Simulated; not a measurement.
# Charge state +1 of Si_N in GaN (P6_3mc), part 2 of 2

Aim: the structure, spin and electronic states of Si_N in GaN (P6_3mc) with charge +1. The model is a cell of 72 host atoms with 1 N taken out and 1 Si put in.

Plane-wave PAW DFT, r2SCAN; relaxation and single points of a defect supercell at fixed charge in a uniform background.

So far: Set-up; Relaxing the atoms, r2SCAN.

## 2. Relaxing the atoms, r2SCAN (continued)

Level of this step: plane-wave PAW DFT, r2SCAN; relaxation of all atoms of a defect supercell at fixed charge in a uniform background; PAW set soft_1.

Step by step:

```
step  energy less that of the first step (eV)  largest force component (eV/Å)
   1                                   0.0000                          9.1599
   2                                  -5.1620                          3.1003
   3                                  -6.5029                          0.8423
   4                                  -6.5123                          0.5585
   5                                  -6.5850                          0.0491
   6                                  -6.5864                          0.0290
   7                                  -6.5867                          0.0111
```

The atoms that moved most (Å, from the sites as typed, ahead of the random displacement, the mean shift of all atoms taken out):

```csv
atom,dx,dy,dz,length
Ga33,0.006,-0.024,-0.421,0.422
Ga34,-0.256,0.156,0.129,0.326
Ga58,0.188,0.174,0.104,0.276
Ga26,-0.048,-0.255,0.081,0.271
N28,0.000,-0.068,-0.086,0.110
Ga30,-0.002,-0.044,-0.085,0.096
N64,0.046,0.028,0.076,0.094
N67,0.030,0.083,-0.006,0.089
```

The largest force component ends at 0.0111 eV/Å, within the tolerance of 0.02 eV/Å. The energy fell by 6.59 eV, counted from the randomly displaced start.

Neighbours of Si35 at the end:

```csv
atom,distance (Å)
Ga58,2.227
Ga26,2.234
Ga34,2.296
Ga33,2.321
N59,3.204
N60,3.214
N36,3.214
N27,3.216
N43,3.234
N11,3.234
N28,3.245
Ga37,3.257
N67,3.264
N3,3.275
```

## 3. Single point

The relaxed structure is kept and the sampling changed to a 2×2×2 shifted mesh. This run also reports how far each state near the gap is spread, and the spin density at the nuclei.

The sampling is now a 2×2×2 shifted mesh.

File qp1_M2.point/input.yaml:

```yaml
crystal:
  checkpoint: "../qp1_M2.relax.run"
  host: checkpoint
total_charge: 1
basis:
  ecutwfc: 500
  xc_grid: 2
hamiltonian:
  xc: r2scan
  pseudopotentials: { kind: paw, paw: { folder: soft_1 } }
kpoints:
  mp_grid: { grid: [2, 2, 2], shift: [0.5, 0.5, 0.5] }
magnetization:
  spin_polarized: true
  initial_magnetization: 2
  spin_locking: { lock_magnetization: hard }
scf:
  occupations: { method: fermi_dirac, width: 0.01 }
  max_iter: 60
output:
  forces: true
  eigenvalues: true
  charged_corrections:
    epsilon: [5.83, 5.83, 6.02]
    static_epsilon: [10.1, 10.1, 11.19]
    defect_position: [0.555556, 0.444444, 0.437947]
  eigenstates: { localisation: true }
  populations: true
  efg: {}
checkpoint:
  read: "../qp1_M2.relax.run"
  write: "../qp1_M2.point.run"
  compress: false
  write_wavefunctions: false
  write_every: 100000
```

On the command line:

```bash
$ dft run input.yaml --threads 4 --pin off --max-ram 15073MiB --backend cpu --events-out ev --progress --plain --runs-dir out
```

Numbers of over 12 decimals in the logs are rounded to 6 here.

The program printed:

```text
[...]
crystal.checkpoint: the structure is that of <dir>, a `relax` run, at its step 7: its result, under r2scan at a charge of 1 e; 72 atoms read, 0 with a starting moment; crystal.structure_sha256 for this input is
[...]
Crystal: 72 atoms, lattice volume = 818.845 Å³
Basis set: ecut = 500 eV, 20899 PW (Γ), exchange–correlation on 144×144×160 points (8 copies of the dense FFT grid, shifted against one another)
Bands: 396, of which v1, the nominal top of the filled ones, is band 323 counted from 1 (322 counted from 0)
Symmetry: 1 space group operations
[...]
k-points: 4 of 8 (time reversal used)
[...]
Stability of the state it starts from, as read at its close in the collinear treatment: not read, because the mixer in use, unlike msr1, does not test its closes by its own steps (another_mixer); its run was given moments
Starting moments: Σ|m| = 2 μB on 72 of 72 sites; this step starts from the density that it was given
[...]
SCF iter  16: F=-150608.445134 eV  HF=-150608.445134 eV  |F-HF|=8.15e-10  |Δ(HF+E_count)|=   7.22e-9  Δρ=4.84e-7 (↑3.88e-7 ↓4.84e-7)  dr2=5.08e-9  dr2_τ=2.10e-11  dr2_m=2.56e-10  M=2.000 μB ∫|m|=2.193 μB  ethr=4.01e-12  ⟨swp⟩=4.0  Hψ=8414  notcnv=0
SCF 1 converged in 16 iterations: F = -150608.445134 eV  dr2 = 5.08e-9
[...]
this state was not tested for a lower state beside it, because the mixer in use, unlike msr1, does not test its closes by its own steps (another_mixer; see scf.mixing.algorithm and scf.lower_state_search)
SCF converged after 16 iterations
Magnetization: 2.0000 μB (324.0000 up, 322.0000 down)
Absolute magnetization: 2.1930 μB (∫|ρ↑−ρ↓|, with the PAW one-centre terms)
[...]
Per-site moments (μB) at R_I (Å): [(-0.000204078, 0.799840), (-0.000389574, 0.800258), (0.038549, 0.783073), [... 69 left out ...]
Free energy (F): -150608.445134 eV
[...]
Internal energy: -150608.445130 eV  (E = F + TS)
E sigma→0 (E₀):  -150608.445132 eV
Entropy (-TS):   -0.000004 eV (-0.000 meV/atom)
Fermi energy:    10.553838 (↑ 11.550438, ↓ 10.553838) eV
[...]
--- Forces (eV/Å), atoms counted from 1 ---
  atom   1  Ga     0.08632331     0.06925279    -0.18633225
  atom   2  Ga    -0.11264494     0.03613855     0.05423289
  [... 8 atoms left out ...]
  atom  11  N      0.04856682    -0.02854256    -0.00857146
  [... 14 atoms left out ...]
  atom  26  Ga     0.22672231    -0.34013024     0.10595683
  atom  27  N     -0.05154077     0.04747148     0.03173077
  [... 5 atoms left out ...]
  atom  33  Ga    -0.08922207    -0.20469795     0.46680086
  atom  34  Ga     0.18183172     0.04815299     0.09892618
  atom  35  Si    -0.08395620     0.23423411    -0.46137578
  [... 1 atom left out ...]
  atom  37  Ga    -0.01330249     0.11541523    -0.00847734
  [... 5 atoms left out ...]
  atom  43  N     -0.01786438     0.02298809     0.00022205
  [... 14 atoms left out ...]
  atom  58  Ga     0.02286060    -0.10983303     0.36293893
  atom  59  N     -0.07793349     0.01112482    -0.01266313
  [... 13 atoms left out ...]
  max |Σ_I F_I| component: 6.19e-3 eV/Å
--- PAW observables at the nuclei: V_zz in 10²¹ V/m², potentials from the cell's mean, atoms counted from 1 ---
  [... 20 lines on atoms farther from the defect left out ...]
  atom  11  N  V_zz =    +0.829512   η = 0.5697   by run symmetry: allowed
            electrostatic potential = -517.831783 V   contact ρ = 1412.633906 e/Å³   contact ρ_s (e/Å³): all electrons +0.294922, valence +0.400954
  [... 28 lines on atoms farther from the defect left out ...]
  atom  26  Ga V_zz =    +3.113017   η = 0.9839   by run symmetry: allowed
[...]
atom  27  N  V_zz =    +0.863945   η = 0.3381   by run symmetry: allowed
[...]
atom  33  Ga V_zz =    +8.815803   η = 0.1574   by run symmetry: allowed
[...]
atom  34  Ga V_zz =    +8.519051   η = 0.0479   by run symmetry: allowed
[...]
atom  35  Si V_zz =    -8.525810   η = 0.1375   by run symmetry: allowed
[...]
atom  37  Ga V_zz =    +1.470098   η = 0.9008   by run symmetry: allowed
[...]
atom  43  N  V_zz =    +0.967341   η = 0.1309   by run symmetry: allowed
[...]
atom  58  Ga V_zz =    -1.747802   η = 0.9038   by run symmetry: allowed
[...]
atom  59  N  V_zz =    +0.771265   η = 0.3118   by run symmetry: allowed
[...]
F Makov-Payne    = n/a  (the rows are of the electrons' constant alone; dft place-levels tells what screens the charge)
[...]
--- Band table (eV; the first three rows and the last of 8) ---
[...]
[... further k-points left out ...]
--- Löwdin populations: 72 sites ---
  site symbol       q [e]    m [muB]
     0     Ga     12.1248    -0.0026
     1     Ga     12.1223    -0.0049
  [... 8 atoms left out ...]
    10      N      5.7895     0.0983
  [... 14 atoms left out ...]
    25     Ga     12.3276     0.0536
    26      N      5.7937     0.0755
  [... 5 atoms left out ...]
    32     Ga     12.2909     0.0514
    33     Ga     12.2950     0.0932
    34     Si      4.0168     0.8984
  [... 1 atom left out ...]
    36     Ga     12.1290    -0.0078
  [... 5 atoms left out ...]
    42      N      5.7931     0.0811
  [... 14 atoms left out ...]
    57     Ga     12.3433     0.0209
    58      N      5.7911     0.0884
  [... 13 atoms left out ...]
  spilling = 0.001754 (of n_electrons = 646.000000)
```

Run time: 7.9 min. Hardware: 4 threads of Intel Xeon 6975P-C (Granite Rapids), shared host; peak memory 8.1 GiB; 29 min of CPU time.

Under r2SCAN at a 2×2×2 shifted mesh the largest force component on this structure is 0.47 eV/Å, so it isn't at rest in these settings.

States next to the filling edge at the first k-point, on the run's own zero (eigenstates.tsv). The participation number counts the atoms that a state is spread over, of 72; bands count from 0.

```csv
spin,band,energy (eV),occupation,participation,largest share on,share
down,316,8.899,1.00,43.5,N28,0.04
down,317,8.927,1.00,39.7,N39,0.05
down,318,8.987,1.00,36.7,N44,0.05
down,319,9.166,1.00,42.2,N51,0.04
down,320,9.222,1.00,40.8,N55,0.04
down,321,10.018,1.00,8.0,Si35,0.30
down,322,10.660,0.00,7.3,Si35,0.32
down,323,10.837,0.00,7.1,Si35,0.32
down,324,13.496,0.00,67.5,N19,0.02
down,325,14.172,0.00,52.7,Ga26,0.05
down,326,14.244,0.00,57.0,Ga34,0.04
up,318,8.955,1.00,36.4,N44,0.05
up,319,9.123,1.00,42.0,N51,0.04
up,320,9.187,1.00,39.3,N55,0.05
up,321,9.629,1.00,10.8,Si35,0.26
up,322,9.895,1.00,9.6,Si35,0.28
up,323,9.984,1.00,9.0,Si35,0.29
up,324,13.463,0.00,67.1,N19,0.02
up,325,14.128,0.00,53.1,Ga26,0.05
up,326,14.200,0.00,57.7,Ga34,0.04
up,327,14.394,0.00,59.5,Si35,0.05
up,328,14.479,0.00,63.2,Ga33,0.03
```

Under r2SCAN at the first k-point of a 2×2×2 shifted mesh, the highest filled state is spin down, spread over 8 of 72 atoms, and the lowest empty one, 0.64 eV above it, is spin down, spread over 7 of 72 atoms.

Löwdin populations of the atoms near the centre, and their excess over far atoms of the same element, which can also hold differences between inequivalent host sites (the log counts sites from 0):

| atom | distance from the centre (Å) | electrons | excess |
| --- | --- | --- | --- |
| Si35 | 0.05 | 4.017 | - |
| Ga26 | 2.21 | 12.328 | 0.188 |
| Ga58 | 2.21 | 12.343 | 0.204 |
| Ga34 | 2.28 | 12.295 | 0.156 |
| Ga33 | 2.37 | 12.291 | 0.152 |
| Ga37 | 3.21 | 12.129 | -0.010 |
| N59 | 3.21 | 5.791 | -0.023 |
| N27 | 3.22 | 5.794 | -0.020 |

The largest moments in the atoms' spheres: Si35 0.34, N11 0.08, N60 0.07, N59 0.07, N43 0.06, N36 0.06 μB.

Contact couplings A = (2/3) μ0 ge μB gN μN ρs / (2S h), for each element's most abundant magnetic isotope:

```
atom  isotope  distance from the centre (Å)  contact spin density (e/Å³)  A (MHz)
Si35     29Si                          0.05                        0.756    -49.8
Ga33     69Ga                          2.37                       -0.515    -41.1
Ga34     69Ga                          2.28                        0.299     23.8
Ga18     69Ga                          4.91                       -0.221    -17.6
Ga58     69Ga                          2.21                       -0.209    -16.7
Ga26     69Ga                          2.21                        0.200     15.9
Ga10     69Ga                          4.89                        0.183     14.6
Ga42     69Ga                          4.90                        0.151     12.0
Ga37     69Ga                          3.21                       -0.127    -10.1
Ga57     69Ga                          3.74                       -0.126    -10.0
```

From the caveats of place-levels on the r2SCAN run of this state at a 2×2×2 shifted mesh, each cut to its opening words:

- charge +1 (2 μB): the host's ions (past the first shell or, of a walk that freed a part, those that it held) aren't shown at rest: they stand up to 0.111 Å off their sites, 2.70 [...]
- charge +1 (2 μB): its displacements don't fall off away from the defect: farther atoms stand 0.021 Å off the host's places
- charge +1 (2 μB): flagged: stability check not made

## 4. Summary of results

| Property | Result |
| --- | --- |
| charge | +1 |
| total moment | 2.00 μB, locked in the input |
| energy gained in the first finished relaxation of this state as set up | 6.59 eV, from the randomly displaced start |
| largest displacement from the ideal sites | 0.42 Å |
| neighbours of Si35 | Ga 2.23, Ga 2.23, Ga 2.30, Ga 2.32, N 3.20, N 3.21, N 3.21, N 3.22, N 3.23, N 3.23, N 3.25, Ga 3.26, N 3.26 Å |
| correction by place-levels, image charge and alignment (r2SCAN) | 0.30 eV |
| move of Si35 off its site | 0.05 Å |
| highest filled state at the first k-point | spin down, spread over 8 of 72 atoms |
| lowest empty state at the first k-point | 0.64 eV above it, spin down, spread over 7 of 72 atoms |

In words: At charge +1 the cell relaxes by 6.59 eV from its start (a figure that depends in part on that start) in its first finished relaxation; after the last one (r2SCAN) atoms stand up to 0.42 Å from the ideal sites; at the first k-point the highest filled state is spread over 8 of 72 atoms and the lowest empty one lies 0.64 eV above it. place-levels (r2SCAN) holds charge +1 at 2 μB (lowest) and 0 μB (0.24 eV over the lowest), and puts (+1/0) at 0.70 eV above the valence top, with a gap of 2.35 eV. The energy fell by 6.587 eV from the randomly displaced start; against the sites as typed, Ga33 ends farthest off, by 0.42 Å, once the mean shift is taken out. Against a neutral run at the same places, place-levels reads the difference in charge as narrow (1.54 Å where it is widest against the cell, wide from 1.80 Å); the carrier so read can be that of either run. What this leaves open: r2SCAN makes the gap too small and tends to spread out bound carriers; force components of up to 0.47 eV/Å remain in a run at the final settings.

[Logs are printed without paths, hosts, clocks, repeated set-up lines and the standing remarks that a program may print on its own settings, such as how far it seeks lower states.]

[Hosts, paths, dates, database ids (printed as entryN), source tags and the programs' standing remarks are cut or masked in the printed files.]

[A defect's name tells the site on which it was built; relaxed atoms can leave that site.]

[For some hosts the program warned that the k-mesh of the response run may be too coarse for force constants and the static dielectric constant; such warnings are not shown here.]
